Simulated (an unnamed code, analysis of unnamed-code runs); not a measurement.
# LiF (Fm-3m):V_F (F centre), thermodynamic levels from a 64-atom cell

Aim: at which Fermi levels does V_F (F centre) in LiF (Fm-3m) change its charge? The model is a cell of 64 host atoms with 1 F taken out.

Program: the unnamed code. Level of theory: place-levels on r2SCAN runs: charge-transition levels and formation energies with image-charge correction and potential alignment at the atomic sites. Results are calculated unless marked as measured.

## (1) The structure

The cell holds 63 atoms: 32 Li and 31 F. Its edges and angles: a = 7.979 Å, b = 7.979 Å, c = 7.979 Å, α = 90.0°, β = 90.0°, γ = 90.0°. It derives from LiF (space group Fm-3m). Nearest the centre at fractional (0.250, 0.500, 0.500): Li28 at 1.99 Å, Li27 at 1.99 Å, Li25 at 1.99 Å, Li19 at 1.99 Å, Li12 at 1.99 Å, Li56 at 1.99 Å, F31 at 2.82 Å, F29 at 2.82 Å.

The host's dielectric constants go in as inputs: 2.09 for the electrons alone, 9.00 with the ions, computed on the host (DFPT, PBEsol, on the r2SCAN cell), and a cell off the functional's own equilibrium shifts the ionic part.

The cell's shortest repeat is 8.0 Å.

## (2) Charge states

A transition level is the Fermi level at which two charge states cost the same, so each charge needs its own total energy, at its own relaxed structure.

Random displacements of about 0.05 Å break the site symmetry at the start, so that the relaxation can reach a distorted minimum if there is one. Forces are taken at the zone centre alone. The cell holds 1 electron fewer than the neutral one, with a uniform background that keeps it neutral on the whole.

The sampling was tested on the host first: at the k-points planned (1x1x1 Gamma-centred) its energy lies 0.003 eV an atom from the dense-mesh value, under the bound of 0.02 eV set for this test; that bounds the host's error, not the defect's.

One of the inputs; charge, spin and start change from state to state.

File qp1.relax_smeared/input.yaml:

```yaml
crystal:
  lattice:
    - [7.97926893, 0.0, 0.0]
    - [0.0, 7.97926893, 0.0]
    - [0.0, 0.0, 7.97926893]
  atoms:
    - { symbol: Li, position: [0.0, 0.0, 0.0] }
    - { symbol: Li, position: [0.0, 0.25, 0.25] }
[... 5 atom lines left out ...]
    - { symbol: F, position: [0.25, 0.25, 0.25] }
[... 3 atom lines left out ...]
    - { symbol: Li, position: [0.25, 0.25, 0.5] }
[... 1 atom line left out ...]
    - { symbol: F, position: [0.0, 0.25, 0.5] }
[... 1 atom line left out ...]
    - { symbol: F, position: [0.25, 0.25, 0.75] }
[... 1 atom line left out ...]
    - { symbol: Li, position: [0.0, 0.75, 0.25] }
    - { symbol: Li, position: [0.25, 0.5, 0.25] }
[... 1 atom line left out ...]
    - { symbol: F, position: [0.0, 0.5, 0.25] }
[... 2 atom lines left out ...]
    - { symbol: F, position: [0.25, 0.75, 0.25] }
    - { symbol: Li, position: [0.0, 0.5, 0.5] }
[... 1 atom line left out ...]
    - { symbol: Li, position: [0.25, 0.5, 0.75] }
    - { symbol: Li, position: [0.25, 0.75, 0.5] }
    - { symbol: F, position: [0.0, 0.5, 0.75] }
    - { symbol: F, position: [0.0, 0.75, 0.5] }
    - { symbol: F, position: [0.25, 0.75, 0.75] }
[... 13 atom lines left out ...]
    - { symbol: F, position: [0.5, 0.25, 0.5] }
[... 6 atom lines left out ...]
    - { symbol: F, position: [0.5, 0.5, 0.25] }
[... 3 atom lines left out ...]
    - { symbol: Li, position: [0.5, 0.5, 0.5] }
    - { symbol: Li, position: [0.5, 0.75, 0.75] }
[... 2 atom lines left out ...]
    - { symbol: F, position: [0.5, 0.5, 0.75] }
    - { symbol: F, position: [0.5, 0.75, 0.5] }
[... 1 atom line left out ...]
    - { symbol: F, position: [0.75, 0.75, 0.75] }
  host:
    repeats: [2, 2, 2]
    atoms:
      - { symbol: Li, position: [0.0, 0.0, 0.0] }
      - { symbol: Li, position: [0.0, 0.5, 0.5] }
      # ... 6 more atoms of the perfect host
total_charge: 1
basis:
  ecutwfc: 500
  xc_grid: 2
hamiltonian:
  xc: r2scan
kpoints:
  mp_grid: { grid: [1, 1, 1] }
scf:
  occupations: { method: fermi_dirac, width: 0.01 }
  max_iter: 60
output:
  forces: true
  charged_corrections:
    epsilon: 2.09
    static_epsilon: 9.0
    defect_position: [0.25, 0.5, 0.5]
relax:
  f_tol: 0.01
  max_steps: 80
  random_displacement: { amplitude: 0.05, seed: 202 }
checkpoint:
  write: "../qp1.relax_smeared.run"
  compress: false
  write_wavefunctions: true
  write_every: 100000
```

Started as:

```
$ dft run input.yaml --threads 4 --pin off --max-ram 14131MiB --backend cpu --events-out ev --progress --plain --runs-dir out
```

The run of this state that the levels use, under r2SCAN:

File qp1.point/input.yaml:

```yaml
crystal:
  checkpoint: "../qp1.relax_smeared.run"
  host: checkpoint
total_charge: 1
basis:
  ecutwfc: 500
  xc_grid: 2
hamiltonian:
  xc: r2scan
kpoints:
  mp_grid: { grid: [1, 1, 1] }
scf:
  occupations: { method: fermi_dirac, width: 0.01 }
  max_iter: 60
output:
  forces: true
  eigenvalues: true
  charged_corrections:
    epsilon: 2.09
    static_epsilon: 9.0
    defect_position: [0.25, 0.5, 0.5]
  eigenstates: { localisation: true }
  populations: true
  band_densities: [{ bands: [v1, v1] }, { bands: [c1, c1] }]
  write_density: true
  write_potential: true
  volumetric_format: npy
checkpoint:
  read: "../qp1.relax_smeared.run"
  write: "../qp1.point.run"
  compress: false
  write_wavefunctions: false
  write_every: 100000
```

Relaxations under r2SCAN at the zone centre alone; times on 4 threads of Arm Neoverse V2, shared host:

```tsv
charge	moment (μB)	occupations	outcome	steps	largest displacement against the far atoms (Å)	time
0	1	fermi-dirac	converged	5	0.04	65 s
+1	0	fermi-dirac	converged	7	0.18	33 s
−1	0	fermi-dirac	converged	5	0.08	27 s
```

Single points under r2SCAN at the zone centre alone; times on 4 threads of Arm Neoverse V2, shared host:

```tsv
charge	moment (μB)	occupations	outcome	time
0	1	fermi-dirac	converged	20 s
+1	0	fermi-dirac	converged	3.7 s
−1	0	fermi-dirac	converged	3.7 s
```

Distances (Å) from the ideal centre to the nearest atoms after relaxation with r2SCAN:

```tsv
charge	moment (μB)	1.	2.	3.	4.	5.	6.
−1	0	Li 1.92	Li 1.92	Li 1.92	Li 1.92	Li 1.92	Li 1.92
0	1	Li 2.03	Li 2.03	Li 2.04	Li 2.04	Li 2.04	Li 2.04
+1	0	Li 2.17	Li 2.18	Li 2.18	Li 2.18	Li 2.18	Li 2.18
```

## (3) Placing the levels, r2SCAN

A charged cell interacts with its images and the background, and its potential has another zero than the host's. place-levels removes the first by a point-charge model, screened by the static dielectric constant since the ions have relaxed around the charge, and the second by comparing potentials at atoms far from the defect.

The host is a run of the defect-free crystal in the same cutoffs, grids and k-points, so that basis and sampling errors cancel in part in the differences. The host is run in a cell of 8 atoms on a matching mesh. Its band edges are searched through the zone by a band path, so the gap is smaller than, or equal to, that on the mesh. Chemical potentials are energies per atom of F (F2 molecule), run with the same functional and cutoff.

File levels.point.yaml:

```yaml
host:
  run: host.point.run
states: [q0_M1.point.run, qp1.point.run, qm1.point.run]
geometry_from:
  q0_M1.point.run: q0_M1.relax_smeared.run
  qp1.point.run: qp1.relax_smeared.run
  qm1.point.run: qm1.relax_smeared.run
chemical_potentials:
  F:
    energy: -806.855705
    dataset: <sha256 of the dataset>
epsilon: 2.09
static_epsilon: 9.0
vertical:
  - { from: qp1.point.run, to: qp1.point_neutral.run }
  - { from: qm1.point.run, to: qm1.point_neutral.run }
```

Started as:

```
$ dft place-levels levels.point.yaml -- --threads 4 --pin off --max-ram 14131MiB
```

Numbers of over 12 decimals in the logs are rounded to 6 here.

What it wrote:

```text
[... repeated set-up lines and file paths are left out, and long positions are rounded to six places ...]
(+1/0) 6.548 eV above the valence edge, 3.779 eV under the conduction edge
(0/-1) 8.189 eV above the valence edge, 2.137 eV under the conduction edge
formation energy of charge +1: +0.907 eV with the Fermi level at the valence edge
formation energy of charge 0: +7.455 eV with the Fermi level at the valence edge
formation energy of charge -1: +15.645 eV with the Fermi level at the valence edge
vertical +1 to 0: no energy, since no alignment is typed
  the change from vertical[0].from (qp1.point.run) to vertical[0].to (qp1.point_neutral.run): by its potential at epsilon 2.09 it stands at 0.250 0.500 0.499, with an rms radius of about 1.3 Å (0.7 0.7 0.7 Å across the planes of the cell's vectors); [...]
vertical -1 to 0: no energy, since no alignment is typed
  the change from vertical[1].from (qm1.point.run) to vertical[1].to (qm1.point_neutral.run): by its potential at epsilon 2.09 it stands at 0.250 0.500 0.500, with an rms radius of about 1.3 Å (0.7 0.7 0.7 Å across the planes of the cell's vectors); [...]
  edges by r2scan, gap 10.327 eV; the host is sampled to repeats of 7.98 Å
  the defect's cells are sampled to repeats of 7.98 Å, like sampling
  charge +1: -31779.2616 eV with its correction of +0.098 eV, at epsilon 9, aligned at sites: -0.1860 eV, mean over 37 atomic sites at or beyond 3.99 Å from the defect at [0.2500, 0.5000, 0.5000], with +0.000000 for the charge's moments and without +0.000000; [...]
  charge 0: +0.000 eV for its dipole among its images, +0.000 omitted
  charge -1: -31763.3081 eV with its correction of +0.437 eV, at epsilon 9, aligned at sites: -0.1530 eV, mean over 37 atomic sites at or beyond 3.99 Å from the defect at [0.2500, 0.5000, 0.5000], with +0.000000 for the charge's moments and without +0.000000; [...]
  of states[1] (qp1.point.run): its only k-point is the zone centre, where a defect's energies can be off by tenths of an eV or more: see "From the zone centre to a mesh" in the quickstart
  of states[0] (q0_M1.point.run): its only k-point is the zone centre, where a defect's energies can be off by tenths of an eV or more: see "From the zone centre to a mesh" in the quickstart; stability_check_not_made
  of states[2] (qm1.point.run): its only k-point is the zone centre, where a defect's energies can be off by tenths of an eV or more: see "From the zone centre to a mesh" in the quickstart
  of vertical[0].from (qp1.point.run): its only k-point is the zone centre, where a defect's energies can be off by tenths of an eV or more: see "From the zone centre to a mesh" in the quickstart
  of vertical[0].to (qp1.point_neutral.run): its only k-point is the zone centre, where a defect's energies can be off by tenths of an eV or more: see "From the zone centre to a mesh" in the quickstart; stability_check_not_made
  of vertical[1].from (qm1.point.run): its only k-point is the zone centre, where a defect's energies can be off by tenths of an eV or more: see "From the zone centre to a mesh" in the quickstart
  of vertical[1].to (qm1.point_neutral.run): its only k-point is the zone centre, where a defect's energies can be off by tenths of an eV or more: see "From the zone centre to a mesh" in the quickstart; stability_check_not_made
```

Wall time 0.29 s (4 threads of Arm Neoverse V2, shared host).

Levels between the charges placed, in eV above the valence top:

```tsv
	gap (eV)	(+1/0)	(0/−1)
r2SCAN	10.33	6.55	8.19
```

Corrections by state:

```tsv
charge	moment (μB)	image terms and alignment (eV)	band filling (eV)	ε used	over the lowest of its charge, as the program ranks them, band filling apart (eV)
+1	0.0	0.098	-	9.00	0.000
0	1.0	0.000	-	-	0.000
−1	0.0	0.437	-	9.00	0.000
```

The charged structures listed were also run neutral, and place-levels reads from each pair, by the potential or the spins, how wide the charge is by which they differ; that can be the carrier of either run.

```tsv
charge	rms radius (Å)	spread where it is widest against the cell (Å)	wide from (Å)	reading
+1	1.3	0.74	1.38	narrow
−1	1.3	0.72	1.38	narrow
```

The neutral runs of these pairs need not share the spin of the lowest neutral state, and very wide values only mean spread over the cell.

From the program's caveats on the states, each cut to its opening words:

- charge +1, 0 (1 μB), −1: its only k-point is the zone centre, where a defect's energies can be off by tenths of an eV or more
- charge 0 (1 μB): flagged: stability check not made

The host's formation energy from the elements is -3.172 eV per atom; it sets how far the chemical potentials can move.

Limit set by the element alone; other compounds of these elements are not counted. Chemical potentials from the elements' reference states: F 0.00 eV, Li -6.34 eV. Formation energy by charge state (F-rich; gap 10.33 eV):

```tsv
charge	at valence top (eV)	at conduction bottom (eV)	correction included (eV)
+1	0.91	11.23	0.10
0	7.46	7.46	0.00
−1	15.64	5.32	0.44
```

Fermi level (eV), lowest formation energy (eV) and a bar from the least value:
```
     0.00       0.91 
     0.94       1.85 ####
     1.88       2.78 #########
     2.81       3.72 #############
     3.75       4.66 #################
     4.69       5.60 #####################
     5.64       6.54 ##########################
     6.57       7.46 ##############################
     7.51       7.46 ##############################
     8.45       7.19 #############################
     9.39       6.26 #########################
    10.33       5.32 ####################
```

Limit set by the element alone; other compounds of these elements are not counted. Chemical potentials from the elements' reference states: Li 0.00 eV, F -6.34 eV. Formation energies (Li-rich), with the Fermi level at the valence top and at the conduction bottom (gap 10.33 eV):

```tsv
charge	at valence top (eV)	at conduction bottom (eV)	correction included (eV)
+1	-5.44	4.89	0.10
0	1.11	1.11	0.00
−1	9.30	-1.03	0.44
```

```tsv
Fermi level (eV)	lowest formation energy (eV)
0.00	-5.44
0.94	-4.50
1.88	-3.56
2.81	-2.62
3.75	-1.68
4.69	-0.75
5.64	0.20
6.57	1.11
7.51	1.11
8.45	0.85
9.39	-0.09
10.33	-1.03
```

## (4) A changed set-up

In this try the input is made faulty on purpose, to show what that does.

Another version of the file is tried.

levels.try0.yaml is levels.point.yaml with these lines changed:

```diff
-  F:
-    energy: -806.855705
-    dataset: <sha256 of the dataset>
+  F: -806.855705
```

Started as:

```
$ dft place-levels levels.try0.yaml -- --threads 4 --pin off --max-ram 14131MiB
```

What it wrote:

```text
Error: YAML parse error: error: line 9 column 3: chemical_potentials.F: expected a mapping of `energy` and `dataset` (the content sha256 that the runs behind the energy print of the element's pseudopotential file), got a number
  --> <input>:9:3
   |
 7 |   qm1.point.run: qm1.relax_smeared.run
 8 | chemical_potentials:
 9 |   F: -806.855705
   |   ^ chemical_potentials.F: expected a mapping of `energy` and `dataset` (the content sha256 that the runs behind the energy print of the element's pseudopotential file), got a number
10 | epsilon: 2.09
11 | static_epsilon: 9.0
   |
```

Wall time 0.01 s (4 threads of Arm Neoverse V2, shared host).

The change: chemical potentials as bare numbers.

The command refused this file.

## (5) Outcome

- gap of the host: 10.33 eV (r2SCAN)
- level (plus 1/0): 6.55 eV above the valence top
- level (0/minus 1): 8.19 eV above the valence top
- lowest of the charges placed, just above the valence top (0.02 eV): +1
- lowest of the charges placed, just below the conduction bottom (0.02 eV): −1
- lowest formation energy at mid-gap of the charges run, F-rich: 6.07 eV
- lowest formation energy at mid-gap of the charges run, Li-rich: -0.27 eV

Of the charges placed (−1, 0 and +1), the lowest changes at 6.55 eV (+1/0) and 8.19 eV (0/−1) above the valence top, in a gap of 10.33 eV. Charges above +1 and below −1 were not placed, so these runs say nothing of levels that involve them. States placed: +1 at 0 μB; 0 at 1 μB; −1 at 0 μB. Other spin states or structures, where not listed, weren't placed. What this leaves open: sampling at the zone centre alone can move energies of charged and open-shell states by tenths of an eV or more in cells of this size; the images are only 8.0 Å apart; r2SCAN makes the gap too small and tends to spread out bound carriers; where a gas molecule sets a chemical potential or the host's formation energy, its binding is uncorrected.

[Logs are printed without paths, hosts, clocks, repeated set-up lines and the standing remarks that a program may print on its own settings, such as how far it seeks lower states.]

[Hosts, paths, dates, database ids (printed as entryN), source tags and the programs' standing remarks are cut or masked in the printed files.]

[Where a table of states has a column of steps, it counts the stored structures, which are thinned; the runs took as many ionic steps or more.]

[A defect's name tells the site on which it was built; relaxed atoms can leave that site.]

[For some hosts the program warned that the k-mesh of the response run may be too coarse for force constants and the static dielectric constant; such warnings are not shown here.]
